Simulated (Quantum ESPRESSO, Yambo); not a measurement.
# SnTe (Fm-3m): Bethe-Salpeter spectra with Yambo, part 2 of 3

Wanted: excitons and ε₂ of SnTe (Fm-3m), with cost.

Quantum ESPRESSO 7.5 and Yambo 5.3.0; PBE and many-body steps on it, plane waves. Known limits of the many-body steps: not at the basis limit; model gap, bands may invert with spin-orbit coupling; screening runs away on this mesh; no spin-orbit coupling in some runs; coarse k mesh; bindings not settled in the k mesh.

So far. Step 4 (Screening and self-energy, 4×4×4 mesh, 165 bands …): The gap on the mesh goes from 0.09 eV to 0.16 eV, a correction of +0.06 eV. Step 5 (Empty states on the mesh, 4×4×4 mesh, 74 bands): On this mesh the gap is 0.264 eV.

The database entry behind the starting cell differs from later determinations by our own check (about 0.3 % short), so it need not match the best structure at ambient conditions.

**7. Excitons**

Optical absorption needs the electron-hole interaction, solved here in a basis of vertical transitions on the mesh.

This step: Bethe-Salpeter equation on PBE with a scissors shift with spin-orbit coupling, plane waves, norm-conserving pseudopotentials.

bse3.in

```
optics
bss
bse
em1s
dipoles
rim_cut
RandQpts= 1000000
RandGvec= 1 RL
Chimod= "HARTREE"
BSKmod= "SEX"
BSEmod= "resonant"
BSSmod= "d"
BSENGexx= 20 Ry
BSENGBlk= 4 Ry
% BSEQptR
 1 | 1 |
%
% BSEBands
 43 | 52 |
%
% BEnRange
 0 | 3 | eV
%
% BDmRange
 0.1 | 0.1 | eV
%
BEnSteps= 61
% BLongDir
 1 | 0 | 0 |
%
% BndsRnXs
 31 | 74 |
%
NGsBlkXs= 4 Ry
% LongDrXs
 1 | 1 | 1 |
%
% KfnQP_E
 0.063 | 1.0 | 1.0 |
%
WRbsWF
FFTGvecs= 40 Ry
```

On the command line:

```console
$ OMP_NUM_THREADS=2 mpirun -n 2 yambo -F bse3.in -J bse3 -C bse3 > bse3.log
```

Output:

```text
 Yambo, version 5.3.0

 [02] CORE Variables Setup
 =========================

  [... cell, symmetries and grids as in the set-up ...]

  [02.05] Energies & Occupations
  ==============================

  [X] === General ===
  [X] Electronic Temperature                        :  0.000000  0.000000 [eV K]
  [X] Bosonic    Temperature                        :  0.000000  0.000000 [eV K]
  [X] Finite Temperature mode                       : no
  [X] El. density                                   :  0.73527E+24 [cm-3]
  [X] Fermi Level                                   :  11.36445 [eV]

  [X] === Gaps and Widths ===
  [X] Conduction Band Min                           :  0.263850 [eV]
  [X] Valence Band Max                              :  0.000000 [eV]
  [X] Filled Bands                                  :   46
  [X] Empty Bands                                   :   47   74
  [X] Direct Gap                                    :  0.263850 [eV]
  [X] Direct Gap localized at k                     :  3
  [X] Indirect Gap                                  :  0.263850 [eV]
  [X] Indirect Gap between kpts                     :  3  3
  [X] Last valence band width                       :  3.416808 [eV]
  [X] 1st conduction band width                     :  2.640393 [eV]

 [03] Transferred momenta grid and indexing
 ==========================================

 [BZ sampling] Q-grid is User defined and/or read from the database

 IBZ Q-points                                      :   8
 BZ  Q-points                                      :   64

 K/Q-points units:
 rlu = crystal or reduced units; cc = cartesian coordinates; iku = interal k-units

 Q [1]          [rlu]:  0.000000  0.000000  0.000000
 Q [2]          [rlu]:  0.78548E-18  0.78548E-18  0.25000
 Q [3]          [rlu]: -0.15710E-17 -0.15710E-17 -0.50000
 Q [4]          [rlu]:  0.24960E-17  0.25000      0.25000
 Q [5]          [rlu]:  0.87758E-16  0.25000      0.50000
 Q [6]          [rlu]: -0.15710E-17  0.25000     -0.25000
 Q [7]          [rlu]: -0.49919E-17 -0.50000     -0.50000
 Q [8]          [rlu]:  0.250000 -0.500000 -0.250000

  [03.01] X + BSE indexes
  =======================

   [03.01.01] Sigma indexes
   ========================

 [04] Coloumb potential Random Integration (RIM)
 ===============================================

  [04.01] RIM initialization
  ==========================

  * Diagonal components only detected *

  8 x (sBL volume)        :  0.073441 [a.u.]
  sBZ random points       :  1000000
  Points outside the sBZ  :   7987327
  RL volume               :  0.587530 [a.u.]
  Integrated volume       :  0.588462 [a.u.]

  [04.02] RIM integrals
  =====================

  Gamma point sphere radius             :  0.075962 [a.u.]
  Points outside the sphere             :   799513
  [Int_sBZ(q=0) 1/q^2]*(Vol_sBZ)^(-1/3) =:  7.764325
                                 should be <:  7.795600

  Summary of Coulomb integrals for non-metallic bands |Q|[au] RIM/Bare

  Q [1] 0.100000E-4 0.995988 * Q [2] 0.228467 1.065884
  Q [4] 0.263811 1.064776 * Q [6] 0.373085 1.027759
  Q [5] 0.437481 1.020378 * Q [3] 0.456934 1.018308
  Q [7] 0.527622 1.014848 * Q [8] 0.589900 1.011804

 [05] External/Internal QP corrections
 =====================================

 [QP_apply] Action to be applied: USER defined scissor

  [05.01]  QP corrections report
  ==============================

  [K+QP] === General ===
  [K+QP] Electronic Temperature                     :  0.000000  0.000000 [eV K]
  [K+QP] Bosonic    Temperature                     :  0.000000  0.000000 [eV K]
  [K+QP] Finite Temperature mode                    : no
  [K+QP] El. density                                :  0.73527E+24 [cm-3]
  [K+QP] Fermi Level                                :  0.000000 [eV]

  [K+QP] === Gaps and Widths ===
  [K+QP] Conduction Band Min                        :  0.326850 [eV]
  [K+QP] Valence Band Max                           :  0.000000 [eV]
  [K+QP] Filled Bands                               :   46
  [K+QP] Empty Bands                                :   47   74
  [K+QP] Direct Gap                                 :  0.326850 [eV]
  [K+QP] Direct Gap localized at k                  :  3
  [K+QP] Indirect Gap                               :  0.326850 [eV]
  [K+QP] Indirect Gap between kpts                  :  3  3
  [K+QP] Last valence band width                    :  3.416808 [eV]
  [K+QP] 1st conduction band width                  :  2.640393 [eV]

  [coarse-grid] Minimum Bare Gap        [ev]:  0.263850
  [coarse-grid] Minimum Gap Correction  [ev]:  0.063000

  Eqp @ K [1]
  -159.5197 -159.5197 -129.7487 -129.7487 -116.3352 -116.3352 -106.6265 -106.6265
  -106.6265 -106.6265  -90.8014  -90.8014  -83.2360  -83.2360  -83.2360  -83.2360
  -37.79250 -37.79250 -37.79250 -37.79250 -36.32919 -36.32919 -36.32919 -36.32919
  -36.32698 -36.32698 -22.39974 -22.39974 -22.39974 -22.39974 -21.36319 -21.36319
  -21.36319 -21.36319 -21.36019 -21.36019 -12.68220 -12.68220  -4.55306  -4.55306
  -2.601955 -2.601955 -1.760781 -1.760781 -1.760781 -1.760781  2.967243  2.967243
[...]
19.70341  19.70341
  Eqp @ K [2]
[...]
19.93565  19.93566
  Eqp @ K [3]
[...]
16.55400  16.55402
  Eqp @ K [4]
[...]
15.82344  15.82344
  Eqp @ K [5]
[...]
16.31468  16.31468
  [... 2 further k-points ...]
  Eqp @ K [8]
[...]
4.698153  4.698153  4.925419  4.925419  6.192289  6.192290  6.327428  6.327428
   10.69231  10.69231  11.30471  11.30471  11.80256  11.80256  11.96107  11.96107
   12.00177  12.00177  13.45849  13.45849  15.77565  15.77565  16.71781  16.71806
   16.72902  16.72917

 [06] Dipoles
 ============

  [06.01] Setup: observables and procedures
  =========================================

  [WARNING] [x,Vnl] slows the Dipoles computation. To neglect it rename the ns.kb_pp file

  [WARNING] [r,Vnl^pseudo] included in position and velocity dipoles.

  [WARNING] In case H contains other non local terms, these are neglected

 [07] Static Dielectric Matrix
 =============================

 [WR./bse3//ndb.em1s]------------------------------------------------------------
  Brillouin Zone Q/K grids (IBZ/BZ)                :    8   64    8   64
  RL vectors                                       :  1837 [WF]
  Coulomb cutoff potential                         : none
  Electronic Temperature                           :  0.000000 [K]
  Bosonic    Temperature                           :  0.000000 [K]
  Static diel. fun.  energies                      : Perdew, Burke & Ernzerhof(X)+Perdew, Burke & Ernzerhof(C)
  wavefunctions                                    : Perdew, Burke & Ernzerhof(X)+Perdew, Burke & Ernzerhof(C)
  Global Gauge                                     : length
  X matrix size                                    :   65
  X band range                                     :   31   74
  X e/h energy range                               : -1.000000 -1.000000 [eV]
  X Time ordering                                  : T
  X Hxc Kernel                                     : HARTREE
  X Drude frequency                                :  0.000000  0.000000
  X poles                                          :  100.0000 [o/o]
  RL vectors in the sum                            :  1837
  [r,Vnl] included                                 : yes
  Field direction                                  :  0.577350E-5  0.577350E-5  0.577350E-5
  BZ energy Double Grid                            : no
  BZ energy DbGd points                            : 0
  BZ Q point size factor                           : -1.000000
  X Optical Averaged directions                    : none

 [08] Bethe Salpeter Equation driver
 ===================================

  [08.01] Bethe Salpeter Equation @q1
  ===================================

   [08.01.01] Transition pre-analysis @q1
   ======================================

   [08.01.02] Transition Groups build-up @q1
   =========================================

   [BSK] Transition groups (total):  16
   [BSK] Size (resonant):  1536
   [BSK]         (total):  1536
   [BSK] N. of matrices :  1

   [08.01.03] Loading Dipoles @q1
   ==============================

   [08.01.04] Independent Particles properties @q1
   ===============================================

   ==========================================================

   [BSE] Exchange components :   645
   [BSE] Correlation components :   65  283

    [08.01.05.01] Screened interaction header I/O
    =============================================

    [08.01.05.02] Main kernel loop
    ==============================

    [08.01.05.03] Wave-Function Phases
    ==================================

    [BSE] WF phases found       :  19.42708 [o/o]

   [08.01.06] BSE solver(s) @q1
   ============================

   [08.01.07] Diago Solver @q1
   ===========================

 [11] Game Over & Game summary
```

Numbers from this step:

* transitions in the window: 1536
* direct gap of the transition levels: 0.3268 eV
* lowest state: 0.3022 eV
* first strong exciton (over a fiftieth of the strongest listed): 0.3128 eV
* binding of the lowest state below the direct gap: 0.02465 eV
* Coulomb term of one mesh cell: 0.008973 eV

The lowest state lies at 0.302 eV, 0.025 eV under the direct gap.

Lines within 3 meV are set at the lowest of them, and the highest group, which the list may cut short, is left out. Lines of the exciton spectrum (strongest = 100):

| position (eV) | lines merged | strength, relative |
| --- | --- | --- |
| 0.302 | 1 | 0.0 |
| 0.313 | 3 | 100 |
| 0.324 | 8 | 0.0 |
| 0.338 | 1 | 0.0 |
| 0.345 | 3 | 3.5 |
| 0.471 | 3 | 0.0 |

Field along x; broadening 0.1 eV; transition window only. Limits: finite bands, cutoff and mesh; screening runs away on this mesh. The ε₂ by photon energy; read off at these points:

| photon energy (eV) | BSE | no electron-hole interaction |
| --- | --- | --- |
| 0.00 | 51.8 | 48.0 |
| 0.10 | 100 | 90.9 |
| 0.15 | 152 | 135 |
| 0.25 | 396 | 350 |
| 0.30 | 545 | 519 |
| 0.40 | 321 | 362 |
| 0.50 | 126 | 140 |
| 0.55 | 85.8 | 93.9 |
| 0.65 | 46.5 | 49.7 |
| 0.75 | 29.3 | 30.8 |
| 0.80 | 24.2 | 25.3 |
| 0.90 | 17.7 | 18.3 |
| 0.95 | 15.7 | 16.1 |
| 1.05 | 13.0 | 13.1 |
| 1.15 | 11.7 | 11.6 |
| 1.20 | 11.5 | 11.4 |
| 1.30 | 12.2 | 11.8 |
| 1.40 | 15.1 | 14.1 |
| 1.45 | 18.1 | 16.5 |
| 1.55 | 31.1 | 27.0 |
| 1.60 | 45.7 | 38.6 |
| 1.70 | 105 | 88.3 |
| 1.75 | 115 | 104 |
| 1.80 | 97.3 | 97.3 |
| 1.85 | 82.2 | 90.6 |
| 1.95 | 51.4 | 60.7 |
| 2.05 | 26.9 | 31.0 |
| 2.10 | 22.1 | 25.7 |
| 2.20 | 16.9 | 19.4 |
| 2.25 | 14.4 | 16.3 |
| 2.35 | 11.3 | 12.6 |
| 2.45 | 7.52 | 8.15 |
| 2.50 | 6.59 | 7.09 |
| 2.60 | 6.32 | 6.68 |
| 2.70 | 7.74 | 8.38 |
| 2.75 | 7.64 | 8.69 |
| 2.85 | 8.33 | 9.90 |
| 2.90 | 10.5 | 12.6 |
| 3.00 | 12.2 | 13.6 |

**8. Empty states on the mesh, 6×6×6 mesh, 74 bands**

This step: Quantum ESPRESSO 7.5; DFT, PBE with spin-orbit coupling, plane waves, norm-conserving pseudopotentials.

pw.in

```
&control
  calculation = 'nscf'
  prefix = 'x'
  outdir = 'o'
  pseudo_dir = 'pseudo'
/
&system
  ibrav = 0
  nat = 2
  ntyp = 2
  ecutwfc = 88.0
  nbnd = 74
  force_symmorphic = .true.
  noncolin = .true.
  lspinorb = .true.
/
&electrons
  conv_thr = 1e-9
  electron_maxstep = 80
  diago_full_acc = .true.
  diago_thr_init = 5e-6
/
ATOMIC_SPECIES
  Sn 118.71 Sn.upf
  Te 127.6 Te.upf
CELL_PARAMETERS angstrom
  -0.0000000000 3.1508500000 3.1508500000
  3.1508500000 -0.0000000000 3.1508500000
  3.1508500000 3.1508500000 -0.0000000000
ATOMIC_POSITIONS crystal
  Sn 0.0000000000 0.0000000000 0.0000000000
  Te 0.5000000000 0.5000000000 0.5000000000
K_POINTS automatic
  6 6 6 0 0 0
```

On the command line:

```console
$ OMP_NUM_THREADS=1 mpirun -n 4 pw.x -nk 4 -in pw.in > pw.out
```

Output:

```text
[banner, memory and clock lines left out]
Program PWSCF v.7.5 starts

     Atomic positions and unit cell read from directory:
     o/x.save/

     Message from routine setup:
     using ibrav=0 with symmetry is DISCOURAGED, use correct ibrav instead

     G-vector sticks info

     bravais-lattice index     =            0
     lattice parameter (alat)  =       8.4206  a.u.
     unit-cell volume          =     422.1918 (a.u.)^3
     number of atoms/cell      =            2
     number of atomic types    =            2
     number of electrons       =        46.00
[...]
-148.1553-148.1553-118.3842-118.3842-104.9707-104.9707 -95.2621 -95.2621
[...]
30.8669  30.8669

          k = 0.2357 0.2357-0.2357 (  5888 PWs)   bands (ev):

  -148.1552-148.1552-118.3842-118.3842-104.9707-104.9707 -95.2621 -95.2621
[...]
18.3868  18.3868  22.1383  22.1383  22.9228  22.9228  23.0536  23.0536
    23.7887  23.7887  23.9967  23.9967  24.0410  24.0410  26.0836  26.0836
    30.6520  30.6520

          k =-0.3536-0.3536 0.3536 (  5900 PWs)   bands (ev):

     [... further k-points ...]

     highest occupied, lowest unoccupied level (ev):    11.3645   11.6283

     XML data file, pseudopotentials, collected wavefunctions
```

The job ended after 25 s (4 MPI ranks; peak memory 0.57 GiB; 1.7 min of CPU time).

This step gave:

* gap: 0.2638 eV
* k of the valence top: 0, 0, -0.5
* k of the conduction bottom: 0, 0, -0.5
* least direct gap: 0.2638 eV
* k points computed: 16
* lowest point of the top converged band, above the valence top: 14.53 eV

On this mesh the gap is 0.264 eV.

**9. Conversion and set-up**

This step: Yambo 5.3.0; conversion and set-up on PBE with spin-orbit coupling, plane waves, norm-conserving pseudopotentials.

On the command line:

```console
$ (cd o/x.save; p2y > p2y.log; mv SAVE ../..); yambo > setup.log
```

Output:

```text
 Yambo, version 5.3.0

 [02] CORE Variables Setup
 =========================

  [02.01] Unit cells
  ==================

  Cell kind             :  FCC
  Atoms in the cell     :  Sn  Te
  number of Sn atoms    :  1
  number of Te atoms    :  1

  List of atomic masses
  Mass of Sn    :  118.7100
  Mass of Te    :  127.6000

  List of atomic coordinates    : [cc]
  Sn1       :  0.000000  0.000000  0.000000  order 1
  Te1       :  5.954244  5.954244  5.954244  order 2

  Alat factors          :  5.954244  5.954244  5.954244 [a.u.]
  Direct lattice volume :  422.1918 [a.u.]
[...]
Q [ 1]         [rlu]:  0.000000  0.000000  0.000000
 Q [ 2]         [rlu]: -0.50710E-17 -0.50710E-17  0.16667
 Q [ 3]         [rlu]: -0.10142E-16 -0.10142E-16  0.33333
[...]
Q [ 8]         [rlu]: -0.15710E-17  0.16667     -0.33333
 Q [ 9]         [rlu]:  0.10142E-16  0.16667     -0.16667
 Q [10]         [rlu]: -0.22975E-16  0.33333      0.33333
     [... 4 further rows ...]
 Q [15]         [rlu]:  0.166667  0.333333 -0.333333
 Q [16]         [rlu]:  0.166667 -0.500000 -0.333333

  [03.01] X indexes
  =================

   [03.01.01] Sigma indexes
   ========================

 [06] Game Over & Game summary
```

**10. k mesh (6×6×6)**

This step: Bethe-Salpeter equation on PBE with a scissors shift with spin-orbit coupling, plane waves, norm-conserving pseudopotentials.

bse5.in, as its differences from bse3.in of step 7:

```diff
@@ -18,3 +18,3 @@
 % BSEBands
- 43 | 52 |
+ 43 | 50 |
 %
```

On the command line:

```console
$ OMP_NUM_THREADS=2 mpirun -n 2 yambo -F bse5.in -J bse5 -C bse5 > bse5.log
```

Output:

```text
 Yambo, version 5.3.0

 [02] CORE Variables Setup
 =========================

  [... cell, symmetries and grids as in the set-up ...]

  [02.05] Energies & Occupations
  ==============================

  [X] === General ===
  [X] Electronic Temperature                        :  0.000000  0.000000 [eV K]
  [X] Bosonic    Temperature                        :  0.000000  0.000000 [eV K]
  [X] Finite Temperature mode                       : no
  [X] El. density                                   :  0.73527E+24 [cm-3]
  [X] Fermi Level                                   :  11.36445 [eV]

  [X] === Gaps and Widths ===
  [X] Conduction Band Min                           :  0.263850 [eV]
  [X] Valence Band Max                              :  0.000000 [eV]
  [X] Filled Bands                                  :   46
  [X] Empty Bands                                   :   47   74
  [X] Direct Gap                                    :  0.263850 [eV]
  [X] Direct Gap localized at k                     :   4
  [X] Indirect Gap                                  :  0.263850 [eV]
  [X] Indirect Gap between kpts                     :   4   4
  [X] Last valence band width                       :  3.416808 [eV]
  [X] 1st conduction band width                     :  2.738622 [eV]

 [03] Transferred momenta grid and indexing
 ==========================================

 [BZ sampling] Q-grid is User defined and/or read from the database

 IBZ Q-points                                      :  16
 BZ  Q-points                                      :  216

 K/Q-points units:
 rlu = crystal or reduced units; cc = cartesian coordinates; iku = interal k-units

 Q [ 1]         [rlu]:  0.000000  0.000000  0.000000
 Q [ 2]         [rlu]: -0.50710E-17 -0.50710E-17  0.16667
[...]
X matrix size                                    :   65
  X band range                                     :   31   74
  X e/h energy range                               : -1.000000 -1.000000 [eV]
  X Time ordering                                  : T
  X Hxc Kernel                                     : HARTREE
  X Drude frequency                                :  0.000000  0.000000
  X poles                                          :  100.0000 [o/o]
  RL vectors in the sum                            :  1837
  [r,Vnl] included                                 : yes
  Field direction                                  :  0.577350E-5  0.577350E-5  0.577350E-5
  BZ energy Double Grid                            : no
  BZ energy DbGd points                            : 0
  BZ Q point size factor                           : -1.000000
  X Optical Averaged directions                    : none

 [08] Bethe Salpeter Equation driver
 ===================================

  [08.01] Bethe Salpeter Equation @q1
  ===================================

   [08.01.01] Transition pre-analysis @q1
   ======================================

   [08.01.02] Transition Groups build-up @q1
   =========================================

   [BSK] Transition groups (total):   32
   [BSK] Size (resonant):   3456
   [BSK]         (total):   3456
   [BSK] N. of matrices :  1

   [08.01.03] Loading Dipoles @q1
   ==============================

   [08.01.04] Independent Particles properties @q1
   ===============================================

   ==========================================================

   [BSE] Exchange components :   645
   [BSE] Correlation components :    65   385

    [08.01.05.01] Screened interaction header I/O
    =============================================

    [08.01.05.02] Main kernel loop
    ==============================

    [08.01.05.03] Wave-Function Phases
    ==================================

    [BSE] WF phases found       :  30.59896 [o/o]

   [08.01.06] BSE solver(s) @q1
   ============================

   [08.01.07] Diago Solver @q1
   ===========================

 [11] Game Over & Game summary
```

Numbers from this step:

```yaml
transitions_in_the_window: 3456
direct_gap_of_the_transition_levels: 0.3268 eV
lowest_state: 0.3116 eV
first_strong_exciton_over_a_fiftieth_of_the_strongest_listed: 0.3148 eV
binding_of_the_lowest_state_below_the_direct_gap: 0.01529 eV
coulomb_term_of_one_mesh_cell: 0.01408 eV
```

The binding is 1.1 times the screened Coulomb term of one mesh cell (0.01 eV), so it is not shown settled.

The lowest state lies at 0.312 eV, 0.015 eV under the direct gap.

The window of bands is narrower than in the first exciton run, so this row is not like for like with it.

The program warns that the window of bands cuts a degenerate level, which breaks the symmetry of states and spectrum.

(Part 2 of 3 ends here.)

[Paths, hosts, dates, memory and timing lines, banners, echoed tables and standing remarks are left out of the program output.]

[Logs are printed without paths, hosts, clocks, repeated set-up lines and the standing remarks that a program may print on its own settings, such as how far it seeks lower states.]

[Runs of the session that timed out or met a known fault of the program may be left out.]

[Hosts, paths, dates, database ids (printed as entryN), source tags and the programs' standing remarks are cut or masked in the printed files.]
